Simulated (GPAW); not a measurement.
# Plasmon energy and dispersion in layered SnSe₂ from three momentum transfers

Electron energy-loss spectroscopy sees the collective oscillation of the valence electrons as a broad peak. Its long-wave energy reflects the electron density, and its shift with momentum transfer must be known before spectra taken with different apertures can be compared. Here both are extracted for SnSe₂, a layered semiconductor with an indirect gap, from three computed spectra. A fourth is held back as a test. The first attempt below contains an error, which is found and corrected further on.

## From the dielectric function to a straight line

A plasmon is a zero of the longitudinal dielectric function $\varepsilon(q,\omega)$. For a uniform, non-interacting electron gas responding to its own mean field, the Lindhard function, expanded for $qv_F\ll\omega$, gives

$$\varepsilon = 1-\frac{\omega_p^2}{\omega^2}\left[1+\frac35\left(\frac{qv_F}{\omega}\right)^2+\dots\right].$$

Setting this to zero, and replacing $\omega$ by $\omega_p$ in the small term, gives

$$\omega^2=\omega_p^2+\frac35 v_F^2q^2 .$$

Taking the root to first order in $q^2$, with $v_F^2=2E_F/m$, leads to

$$E(q)=E_p+\alpha\frac{\hbar^2q^2}{m},\qquad \alpha=\frac35\frac{E_F}{E_p}.$$

The energy is thus a straight line in $X=q^2$. For the free-electron gas, the density $n=N_e/V$ fixes everything:

$$E_p^2=\frac{4\pi n e^2\hbar^2}{m},\qquad E_F=\frac{\hbar^2}{2m}(3\pi^2n)^{2/3},$$

where the first expression is in Gaussian units; below, $e^2$ becomes $e^2/4\pi\varepsilon_0$. For the crystal, the form of the line is kept, but its intercept $E_0$ and slope $b$ are fitted.

| quantity | symbol | value | unit | origin |
| --- | --- | --- | --- | --- |
| valence s and p electrons in the cell | $N_e$ | 16 | – | from the formula |
| volume of the cell | $V$ | 77.18 | Å³ | from the cell |
| withheld momentum transfer | $q^*$ | 0.512 | 1/Å | setting of the series |

Constants: $\hbar^2/2m_0$ = 3.81 eV Å²; $e^2/4\pi\varepsilon_0$ = 14.4 eV Å.

The spectra come from linear-response calculations on LDA bands, in the random-phase approximation with local fields. The starting structure came from the Crystallography Open Database. The momentum transfers must join points of a mesh with twelve divisions along each axis. Their smallest step then implies a plane spacing of about 6 Å, which is the distance between layers, so $q$ points along the layer normal.

## The fitted line

Fitted rows; E is the centre of the peak above half height, weighted with the square of the loss, after smoothing with a Gaussian of 0.7 eV; u = q² less its mean, w = E less its mean; the sums of the last two columns are S_xx and S_xy (computed: GPAW 26.7.0, DFT, LDA, plane-wave PAW (GPAW data sets), scalar-relativistic, linear-response TDDFT, finite momentum transfer):

| q (1/Å) | width at half height (eV) | q² (1/Å²) | E (eV) | u | w | u² | u·w |
| --- | --- | --- | --- | --- | --- | --- | --- |
| 0.085 | 4.9 | 0.0072 | 18.07 | −0.04370 | −0.117 | 0.0019097 | 0.005113 |
| 0.171 | 5.0 | 0.0292 | 18.14 | −0.02170 | −0.047 | 0.0004709 | 0.001020 |
| 0.341 | 5.0 | 0.1163 | 18.35 | 0.06540 | 0.163 | 0.0042772 | 0.010660 |
| sum |  | 0.1527 | 54.56 |  |  | 0.0066578 | 0.016793 |
| mean |  | 0.05090 | 18.187 |  |  |  |  |

The slope is

$$b=\frac{S_{xy}}{S_{xx}}=\frac{0.016793}{0.0066578}=2.52\ \text{eV Å}^2,$$

and the intercept is

$$E_0=\bar Y-b\bar X=18.187-2.52\times0.05090=18.059\ \text{eV}.$$

Residuals of the line, E less (intercept + slope × q²) (arithmetic):

| q² | E | line | residual |
| --- | --- | --- | --- |
| 0.0072 | 18.07 | 18.077 | −0.007 |
| 0.0292 | 18.14 | 18.133 | 0.007 |
| 0.1163 | 18.35 | 18.352 | −0.002 |

With three points and two fitted parameters, one degree of freedom remains. The scatter is the root of the summed squared residuals divided by $n-2=1$, where $n=3$ now counts the rows:

$$s=\sqrt{\frac{\sum r_i^2}{n-2}}=0.011\ \text{eV}.$$

The residuals were carried to one more decimal than the table shows; the printed ones give 0.010 eV.

The slope, divided by the kinetic-energy constant of the electron, gives the dispersion coefficient:

$$\alpha=\frac{2.52}{3.81}=0.661 .$$

## The free-electron gas

With 16 electrons in the cell,

$$E_p=\sqrt{4\pi\times14.4\times2\times3.81\times\frac{16}{77.18}}=16.91\ \text{eV},$$

$$E_F=3.81\left(3\pi^2\times\frac{16}{77.18}\right)^{2/3}=12.77\ \text{eV},$$

$$\alpha_{\rm RPA}=0.6\times\frac{12.77}{16.91}=0.453 .$$

The crystal's plasmon would therefore seem to disperse more steeply than that of the free gas.

The mode meets the electron-hole continuum near $q_c\approx\omega_p/v_F$:

$$q_c=\frac{16.91}{2\sqrt{12.77\times3.81}}=1.21\ \text{Å}^{-1}.$$

The withheld $q$ is less than half of this, so the long-wave expansion is still reasonable there.

## Two predictions that contradict the coefficient

At the withheld point $X^*=0.512^2=0.2621\ \text{Å}^{-2}$, the fitted line gives

$$E^*=18.059+2.52\times0.2621=18.72\ \text{eV}.$$

The same intercept with the free-electron slope, $\alpha_{\rm RPA}\hbar^2/m$, gives

$$E^*_{\rm RPA}=18.059+2\times0.453\times3.81\times0.2621=18.96\ \text{eV}.$$

Both lines start at the same energy, yet the free-electron one ends higher. It must be the steeper, although its coefficient, 0.453, is smaller than 0.661. Both statements cannot hold.

The fault lies in the division that gave 0.661. The coefficient is defined by $E=E_p+\alpha\hbar^2q^2/m$, whereas 3.81 eV Å² is $\hbar^2/2m$. The second prediction contains the necessary factor of two; the division left it out. Correctly,

$$\alpha=\frac{b}{2(\hbar^2/2m)}=\frac{2.52}{2\times3.81}=0.331 .$$

The crystal's fitted dispersion is weaker than the free-electron one, as the two predictions require. The fitted line and its prediction never used $\alpha$ and stand unchanged.

The withheld point lies outside the fitted range, which enlarges the standard error of prediction:

$$\sigma_{\rm pred}=s\sqrt{1+\frac1n+\frac{(X^*-\bar X)^2}{S_{xx}}}$$

$$=0.011\sqrt{1+\frac13+\frac{(0.2621-0.05090)^2}{0.0066578}}=0.031\ \text{eV}.$$

| step | symbol | value | unit |
| --- | --- | --- | --- |
| slope | $b$ | 2.52 | eV Å² |
| long-wave plasmon energy, the intercept | $E_0$ | 18.059 | eV |
| scatter about the line | $s$ | 0.011 | eV |
| dispersion coefficient | $\alpha$ | 0.331 | – |
| free-electron plasmon energy | $E_p$ | 16.91 | eV |
| free-electron Fermi energy | $E_F$ | 12.77 | eV |
| free-electron dispersion coefficient | $\alpha_{\rm RPA}$ | 0.453 | – |
| estimate of the cutoff wavevector | $q_c$ | 1.21 | 1/Å |
| q² of the withheld row | $X^*$ | 0.2621 | 1/Å² |
| predicted peak, fitted line | $E^*$ | 18.72 | eV |
| predicted peak, fitted intercept with the free-electron slope | $E^*_{\rm RPA}$ | 18.96 | eV |
| standard error of a prediction at the withheld row | $\sigma_{\rm pred}$ | 0.031 | eV |

## What the comparison supports

| quantity | by hand | reference | unit | hand value less reference |
| --- | --- | --- | --- | --- |
| peak at the withheld q, fitted line | 18.72 | 18.79 (a) | eV | −0.070 |
| the same, free-electron slope | 18.96 | 18.79 (a) | eV | +0.17 |
| free-electron plasmon energy, against the intercept | 16.91 | 18.06 (b) | eV | −1.1 (−6.4 %) |
| free-electron α, against the fitted one | 0.453 | 0.331 (b) | – | +0.122 (+37 %) |

(a) Full calculation of the withheld momentum transfer, by GPAW 26.7.0, DFT, LDA, plane-wave PAW (GPAW data sets), scalar-relativistic, linear-response TDDFT, finite momentum transfer.

(b) The fit above.

The reference at the withheld $q$ is a calculation of the same kind as the fitted rows. It tests the extrapolation, not the agreement with a real crystal. The fitted line falls 0.070 eV low. This is more than twice $\sigma_{\rm pred}$, but that yardstick rests on a single degree of freedom, and the centre of so broad a peak is itself uncertain by about 0.1 eV. The prediction therefore agrees within the uncertainty of the peak centre, though not within the fit's own standard error.

The free-electron plasmon energy is 1.1 eV below the intercept, well outside that uncertainty. Binding the electrons across an average gap $\bar E_g$ adds a restoring force, so that $E_0^2\approx E_p^2+\bar E_g^2$. An average gap of roughly 6 eV would supply the whole shift. That is a plausible mean energy for valence-to-conduction transitions, which lies far above the indirect band gap. The explanation is argued, not shown. The filled d shell of tin, which the full calculation includes but $N_e$ leaves out, is polarisable and would pull the other way.

The difference in $\alpha$ is less secure. Independent errors of 0.1 eV in the three centres would change the slope by about $0.1/\sqrt{S_{xx}}$, or 1.2 eV Å², and $\alpha$ by about 0.16, more than the difference of 0.122. The nearly constant peak width suggests that much of the error is shared and cancels in the slope, but three points cannot prove it. The withheld peak lies between the two predictions, nearer the fitted one, which favours a coefficient below the free-electron value.

If the reduction is real, part of it follows from the raised plasmon energy. With $E_0$ in place of $E_p$ in the denominator, $\alpha_{\rm RPA}$ falls by about 0.03. The rest would have to come from band structure and local fields. Exchange and correlation in the response cannot explain it, since both sides of the comparison omit them.

The line should not be carried further in $q$ without another test. The withheld point is already half a reciprocal-lattice vector, where the periodic crystal couples waves of equal length most strongly, and the free-electron law contains no such coupling. Other directions need their own intercept and slope.

## Use in an energy-loss experiment

In a momentum-resolved measurement along the layer normal, the intercept and slope tell where to look for the peak and how far a finite aperture shifts it. At an aperture edge of 0.2 Å⁻¹ the shift is about 0.1 eV. An error of a third in the slope changes this by only about 0.03 eV, so either coefficient would serve.

Reading electron density from the peak is more demanding: a 1% change in volume moves it by just under 0.1 eV. The free-electron formula, 1.1 eV off, cannot give the absolute density at that level. The computed intercept also inherits the too-small gaps of LDA; by the relation above, about a third of any error in the average gap passes into $E_0$. For density or strain, the sound procedure is to measure shifts against a reference sample of SnSe₂ in the same geometry, and to use the computed slope only for the small aperture correction.

Measured cost of this study's runs, whether or not they are used above (GPAW, LDA, SnSe2, 3 atoms, cutoff 450 eV), all on 1 thread of Arm Neoverse V1, shared host:

| run | k-mesh | local-field cutoff | wall time |
| --- | --- | --- | --- |
| SCF | 9×9×4 | – | 18 s |
| states at fixed density | 12×12×12 | – | 6 min |
| loss spectrum | 12×12×12 | 80 eV | 2.4 min |

Each time is that of one step. Some steps read the files of earlier runs, which need not all be listed here.
